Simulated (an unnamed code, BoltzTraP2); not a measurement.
**Strain and the band edges of KI**

What does a small strain do to the gap and valleys of KI? The cell was relaxed beforehand at this level; its volume lies 14.4 % under that of the starting entry.

Program: the unnamed code. Level of theory: DFT LDA, scalar-relativistic, plane waves, PAW. Results are calculated unless marked as measured.

Most raw output is cut from this account.

## Step 1: The structure

Symmetry: P6_3/mmc, No. 194, hexagonal system. The conventional cell has a = 4.703 Å, b = 4.703 Å, c = 8.302 Å, α = 90.00°, β = 90.00°, γ = 120.00°. Nearest to K lie 6 I at 3.42 Å. I has 6 K at 3.42 Å nearest. Farther neighbours and most contacts between anions are not listed. That group holds within 0.01 Å; judged at 0.001 Å it is Cmcm (No. 63).

## Step 2: Tight relaxation

The runs that follow take small differences, which need a base closer to rest than an ordinary relaxation gives.

Contents of input.yaml:

```yaml
crystal:
  lattice:
    - [2.3502716058, -4.0760451277, 0.0]
    - [2.3502716058, 4.0760451277, 0.0]
    - [0.0, 0.0, 8.301589374]
  atoms:
    - { symbol: K, position: [0.5, 0.5, 0.5] }
    - { symbol: K, position: [0.5, 0.5, 0.0] }
    - { symbol: I, position: [0.8330696403, 0.1669303597, 0.25] }
    - { symbol: I, position: [0.1669303597, 0.8330696403, 0.75] }
kpoints:
  mp_grid: { grid: [6, 6, 4] }
hamiltonian:
  xc: lda
scf:
  occupations: { method: fixed }
output:
  forces: true
  stress: true
  eigenvalues: true
relax:
  adjacent_minimum: "off"
  f_tol: 0.001
  max_steps: 60
  cell: { stress_tol: 0.01 }
```

On the command line:

```
dft run input.yaml --threads 2 --pin off --max-ram 5120MiB --backend cpu --events-out ev --progress --plain --runs-dir out
```

Run time: 18 s. Hardware: 2 threads of Arm Neoverse V2, shared host; peak memory 0.47 GiB.

Step by step:

```
step  energy less that of the first step (eV)  largest force component (eV/Å)  pressure (GPa)  volume (Å³)
   1                                   0.0000                          0.0009           -0.02       159.06
   2                                   0.0000                          0.0005           -0.01       158.97
   3                                   0.0000                          0.0001            0.00       158.86
  4*                                   0.0000                          0.0001            0.00       158.86
```

Relaxation steps marked * repeat the geometry before them on a plane-wave basis chosen anew for their cell, so energy and pressure can jump there.

Forces are held to the 8 operations that the run works with; a distortion that breaks them can't arise in this run.

```
conventional cell, symmetrised  before  after  change
                         a (Å)   4.703  4.703  +0.0 %
                         b (Å)   4.703  4.703  +0.0 %
                         c (Å)   8.302  8.293  -0.1 %
              volume (Å³/atom)   39.76  39.72  -0.1 %
```

Numbers from this step:

| Property | Result |
| --- | --- |
| free energy | -17710.1166 eV |
| pressure | 0.001918 GPa |
| energy per atom | -4427.5292 eV |
| volume per atom | 39.72 Å³ |
| VBM k | 0, 0, 0 |
| CBM k | 0, 0, 0 |
| gap on the ground-state mesh | 3.757 eV |
| direct gap on the ground-state mesh | 3.757 eV |

## Step 3: Curvature at the band edges

The curvature is taken from levels at small steps around each extremum, in 13 directions and at two step lengths.

Contents of input.yaml:

```yaml
crystal:
  lattice:
    - [2.3508905406, -4.0742707085, 0.0]
    - [2.3508905406, 4.0742707085, 0.0]
    - [0.0, 0.0, 8.2928690607]
  atoms:
    - { symbol: K, position: [0.5, 0.5, 0.5] }
    - { symbol: K, position: [0.5, 0.5, 0.0] }
    - { symbol: I, position: [0.833240633, 0.166759367, 0.25] }
    - { symbol: I, position: [0.166759367, 0.833240633, 0.75] }
kpoints:
  mp_grid: { grid: [6, 6, 4] }
hamiltonian:
  xc: lda
scf:
  occupations: { method: gaussian, width: 0.01 }
  n_extra_bands: 10
output:
  eigenvalues: true
  eigenstates:
    kpoints:
      - [0.0, 0.0, 0.0]
      - [0.002993247, 0.002993247, 0.0]
      - [-0.005187523, 0.005187523, 0.0]
      - [0.0, 0.0, 0.010558809]
      - [-0.001551587, 0.005784678, 0.0]
      - [0.005784678, -0.001551587, 0.0]
      - [0.002116545, 0.002116545, 0.007466205]
      - [0.002116545, 0.002116545, -0.007466205]
      [... 204 more points cut here ...]
checkpoint:
  read: start.run
  write: ck
  compress: false
  write_wavefunctions: false
  write_every: 100000
```

Elapsed: 21 s, on 2 threads; peak memory 0.75 GiB.

Numbers from this step:

| Item | Value |
| --- | --- |
| gap | 3.757 eV |
| least direct gap at the extrema | 3.757 eV |

Principal masses from central differences at 0.008 and 0.03 1/Å; none where several bands meet, where no mass tensor could be fitted or where the gap at the point is too small for a parabola. Band extrema:

```
      band  point    k1    k2  k3  valleys in the zone  degeneracy  E - E_VBM (eV)  direct gap there (eV)  m1 (m_e)  m2 (m_e)  m3 (m_e)  DOS mass of one valley (m_e)  conductivity mass (m_e)  non-parabolicity (1/eV)
conduction      Γ     0     0   0                    1           1           3.757                  3.757     0.275     0.311     0.311                         0.299                    0.298                        -
conduction      S     0  -0.5   0                    2           1           4.689                   5.11     0.291     0.739      0.98                         0.595                    0.516                        -
conduction      Y  -0.5  -0.5   0                    1           1            4.69                  5.109     0.291      0.74     0.979                         0.595                    0.516                        -
   valence      Γ     0     0   0                    1           2               0                  3.757         -         -         -                             -                        -                        -
```

The refined gap is 3.757 eV, within a few meV of the value on the ground-state mesh. Spin–orbit coupling is left out, and with these heavy atoms it can move the edges and change the masses.

## Step 4: Strained cell: uniform, +0.5 %

Uniform scaling of the cell gives the volume potentials and the stiffness against it.

The cell differs from the one that the last finished run ended in (a 4.704 → 4.727 Å, b 4.704 → 4.727 Å, c 8.293 → 8.334 Å).

Contents of input.yaml:

```yaml
crystal:
  lattice:
    - [2.3626449933, -4.094642062, 0.0]
    - [2.3626449933, 4.094642062, 0.0]
    - [0.0, 0.0, 8.334333406]
  atoms:
    - { symbol: K, position: [0.5, 0.5, 0.5] }
    - { symbol: K, position: [0.5, 0.5, 0.0] }
    - { symbol: I, position: [0.833240633, 0.166759367, 0.25] }
    - { symbol: I, position: [0.166759367, 0.833240633, 0.75] }
kpoints:
  mp_grid: { grid: [4, 4, 2] }
hamiltonian:
  xc: lda
scf:
  occupations: { method: gaussian, width: 0.01 }
  n_extra_bands: 8
output:
  forces: true
  stress: true
  eigenvalues: true
  eigenstates: { kpoints: [[0.0, 0.0, 0.0], [0.0, 0.0, 0.0]] }
  write_potential: true
  volumetric_format: npy
relax:
  adjacent_minimum: "off"
  f_tol: 0.002
  max_steps: 30
```

Wall time 3.8 s (2 threads); peak memory 0.4 GiB; 7.2 s of CPU time.

Hardly anything moved in the relaxation; the energy changed by under 0.2 meV an atom.

A gap read on the k-mesh alone can miss the band edges.

From the run's Fermi level; bands 1 to 26 are filled. Levels at the listed points:

```
k1  k2  k3  band 24 (eV)  band 25 (eV)  band 26 (eV)  band 27 (eV)  band 28 (eV)  band 29 (eV)
 0   0   0        -2.097        -1.861        -1.859         1.859         3.474          3.52
 0   0   0        -2.097        -1.861        -1.859         1.859         3.474          3.52
```

The pressure is -0.22 GPa.

## Step 5: Strained cell: uniform, -0.5 %

The opposite sign, so that central differences cancel the even orders.

The cell differs from the one that the last finished run ended in (a 4.727 → 4.680 Å, b 4.727 → 4.680 Å, c 8.334 → 8.251 Å).

Edit input.yaml of step 4 so:

```diff
@@ -2,5 +2,5 @@
   lattice:
-    - [2.3626449933, -4.094642062, 0.0]
-    - [2.3626449933, 4.094642062, 0.0]
-    - [0.0, 0.0, 8.334333406]
+    - [2.3391360879, -4.0538993549, 0.0]
+    - [2.3391360879, 4.0538993549, 0.0]
+    - [0.0, 0.0, 8.2514047154]
   atoms:
```

Elapsed: 4.9 s, on 2 threads; peak memory 0.39 GiB.

No atom moved by 0.005 Å in the relaxation.

From the run's Fermi level; bands 1 to 26 are filled. Levels at the listed points:

```
k1  k2  k3  band 24 (eV)  band 25 (eV)  band 26 (eV)  band 27 (eV)  band 28 (eV)  band 29 (eV)
 0   0   0        -2.141        -1.899        -1.897         1.897         3.395         3.515
 0   0   0        -2.141        -1.899        -1.897         1.897         3.395         3.515
```

The pressure is 0.26 GPa.

## Step 6: Strained cell: along x, +0.5 %

A stretch along x gives the potentials and stresses for that axis.

The cell differs from the one that the last finished run ended in (a 4.680 → 4.710 Å, b 4.680 → 4.710 Å, c 8.251 → 8.293 Å, γ 120.0 → 119.8°).

Edit input.yaml of step 5 so:

```diff
@@ -2,5 +2,5 @@
   lattice:
-    - [2.3391360879, -4.0538993549, 0.0]
-    - [2.3391360879, 4.0538993549, 0.0]
-    - [0.0, 0.0, 8.2514047154]
+    - [2.3626449933, -4.0742707085, 0.0]
+    - [2.3626449933, 4.0742707085, 0.0]
+    - [0.0, 0.0, 8.2928690607]
   atoms:
```

The job ended after 7.5 s (2 threads; peak memory 0.4 GiB; 14 s of CPU time).

The steps of the relaxation:

```
step  energy less that of the first step (eV)  largest force component (eV/Å)
   1                                   0.0000                          0.0086
   2                                   0.0000                          0.0043
   3                                  -0.0001                          0.0003
```

The run keeps the 8 symmetry operations that it works with, so distortions that break them were not tested.

Final coordinates:

```
K I
1.0
     2.36264   -4.07427    0.00000
     2.36264    4.07427    0.00000
     0.00000    0.00000    8.29287
K I
2 2
Cartesian
  2.3626 0.0000 4.1464
  2.3626 0.0000 0.0000
  2.3626 -2.7212 2.0732
  2.3626 2.7212 6.2197
```

From the run's Fermi level; bands 1 to 26 are filled. Levels at the listed points:

```
k1  k2  k3  band 24 (eV)  band 25 (eV)  band 26 (eV)  band 27 (eV)  band 28 (eV)  band 29 (eV)
 0   0   0        -2.108        -1.884        -1.872         1.872         3.449         3.513
 0   0   0        -2.108        -1.884        -1.872         1.872         3.449         3.513
```

From the first step to the last the energy fell by 0.000 eV, and the largest move was 0.006 Å (I3 and 1 other atom alike).

## Step 7: Strained cell: along x, -0.5 %

The cell differs from the one that the last finished run ended in (a 4.710 → 4.698 Å, b 4.710 → 4.698 Å, γ 119.8 → 120.3°).

Edit input.yaml of step 6 so:

```diff
@@ -2,4 +2,4 @@
   lattice:
-    - [2.3626449933, -4.0742707085, 0.0]
-    - [2.3626449933, 4.0742707085, 0.0]
+    - [2.3391360879, -4.0742707085, 0.0]
+    - [2.3391360879, 4.0742707085, 0.0]
     - [0.0, 0.0, 8.2928690607]
```

Elapsed: 7 s, on 2 threads; peak memory 0.4 GiB; 13 s of CPU time.

Step by step:

```
step  energy less that of the first step (eV)  largest force component (eV/Å)
   1                                   0.0000                          0.0089
   2                                   0.0000                          0.0044
   3                                  -0.0001                          0.0004
```

The run keeps the 8 symmetry operations that it works with, so distortions that break them were not tested.

Final coordinates:

```cif
data_structure
_symmetry_space_group_name_H-M 'P 1'
_symmetry_Int_Tables_number 1
_cell_length_a 4.6980
_cell_length_b 4.6980
_cell_length_c 8.2929
_cell_angle_alpha 90.000
_cell_angle_beta 90.000
_cell_angle_gamma 120.278
_cell_volume 158.07
loop_
_atom_site_label
_atom_site_type_symbol
_atom_site_fract_x
_atom_site_fract_y
_atom_site_fract_z
_atom_site_occupancy
K1 K 0.50000 0.50000 0.50000 1
K2 K 0.50000 0.50000 0.00000 1
I3 I 0.83254 0.16746 0.25000 1
I4 I 0.16746 0.83254 0.75000 1
```

From the run's Fermi level; bands 1 to 26 are filled. Levels at the listed points:

```
k1  k2  k3  band 24 (eV)  band 25 (eV)  band 26 (eV)  band 27 (eV)  band 28 (eV)  band 29 (eV)
 0   0   0        -2.135        -1.894        -1.878         1.878         3.415         3.516
 0   0   0        -2.135        -1.894        -1.878         1.878         3.415         3.516
```

From the first step to the last the energy fell by 0.000 eV, and the largest move was 0.006 Å (I3 and 1 other atom alike).

## Step 8: Strained cell: along y, +0.5 %

A stretch along y gives the potentials and stresses for that axis.

The cell differs from the one that the last finished run ended in (a 4.698 → 4.722 Å, b 4.698 → 4.722 Å).

Edit input.yaml of step 7 so:

```diff
@@ -2,4 +2,4 @@
   lattice:
-    - [2.3391360879, -4.0742707085, 0.0]
-    - [2.3391360879, 4.0742707085, 0.0]
+    - [2.3508905406, -4.094642062, 0.0]
+    - [2.3508905406, 4.094642062, 0.0]
     - [0.0, 0.0, 8.2928690607]
```

Run time: 5.8 s. Hardware: 2 threads; peak memory 0.4 GiB.

From the run's Fermi level; bands 1 to 26 are filled. Levels at the listed points:

```
k1  k2  k3  band 24 (eV)  band 25 (eV)  band 26 (eV)  band 27 (eV)  band 28 (eV)  band 29 (eV)
 0   0   0        -2.109        -1.887        -1.871         1.871         3.448         3.512
 0   0   0        -2.109        -1.887        -1.871         1.871         3.448         3.512
```

## Step 9: Strained cell: along y, -0.5 %

The same strain reversed: the difference of the two runs gives the linear term.

The cell differs from the one that the last finished run ended in (a 4.722 → 4.686 Å, b 4.722 → 4.686 Å, γ 120.3 → 119.8°).

Edit input.yaml of step 8 so:

```diff
@@ -2,4 +2,4 @@
   lattice:
-    - [2.3508905406, -4.094642062, 0.0]
-    - [2.3508905406, 4.094642062, 0.0]
+    - [2.3508905406, -4.0538993549, 0.0]
+    - [2.3508905406, 4.0538993549, 0.0]
     - [0.0, 0.0, 8.2928690607]
```

It took 7 s on 2 threads; peak memory 0.4 GiB.

From the run's Fermi level; bands 1 to 26 are filled. Levels at the listed points:

```
k1  k2  k3  band 24 (eV)  band 25 (eV)  band 26 (eV)  band 27 (eV)  band 28 (eV)  band 29 (eV)
 0   0   0        -2.135        -1.891        -1.879         1.879         3.416         3.517
 0   0   0        -2.135        -1.891        -1.879         1.879         3.416         3.517
```

## Step 10: Strained cell: along z, +0.5 %

A stretch along z gives the potentials and stresses for that axis.

The cell differs from the one that the last finished run ended in (a 4.686 → 4.704 Å, b 4.686 → 4.704 Å, c 8.293 → 8.334 Å, γ 119.8 → 120.0°).

Edit input.yaml of step 9 so:

```diff
@@ -2,5 +2,5 @@
   lattice:
-    - [2.3508905406, -4.0538993549, 0.0]
-    - [2.3508905406, 4.0538993549, 0.0]
-    - [0.0, 0.0, 8.2928690607]
+    - [2.3508905406, -4.0742707085, 0.0]
+    - [2.3508905406, 4.0742707085, 0.0]
+    - [0.0, 0.0, 8.334333406]
   atoms:
```

Run time: 4.9 s. Hardware: 2 threads; peak memory 0.4 GiB; 9.4 s of CPU time.

From the run's Fermi level; bands 1 to 26 are filled. Levels at the listed points:

```
k1  k2  k3  band 24 (eV)  band 25 (eV)  band 26 (eV)  band 27 (eV)  band 28 (eV)  band 29 (eV)
 0   0   0        -2.123        -1.867        -1.866         1.866         3.442         3.524
 0   0   0        -2.123        -1.867        -1.866         1.866         3.442         3.524
```

[end of part 1 of 2]

[Launcher and loader lines and one remark on files are left out of these logs.]

[Logs are printed without paths, hosts, clocks, repeated set-up lines and the standing remarks that a program may print on its own settings, such as how far it seeks lower states.]

[Hosts, paths, dates, database ids (printed as entryN), source tags and the programs' standing remarks are cut or masked in the printed files.]
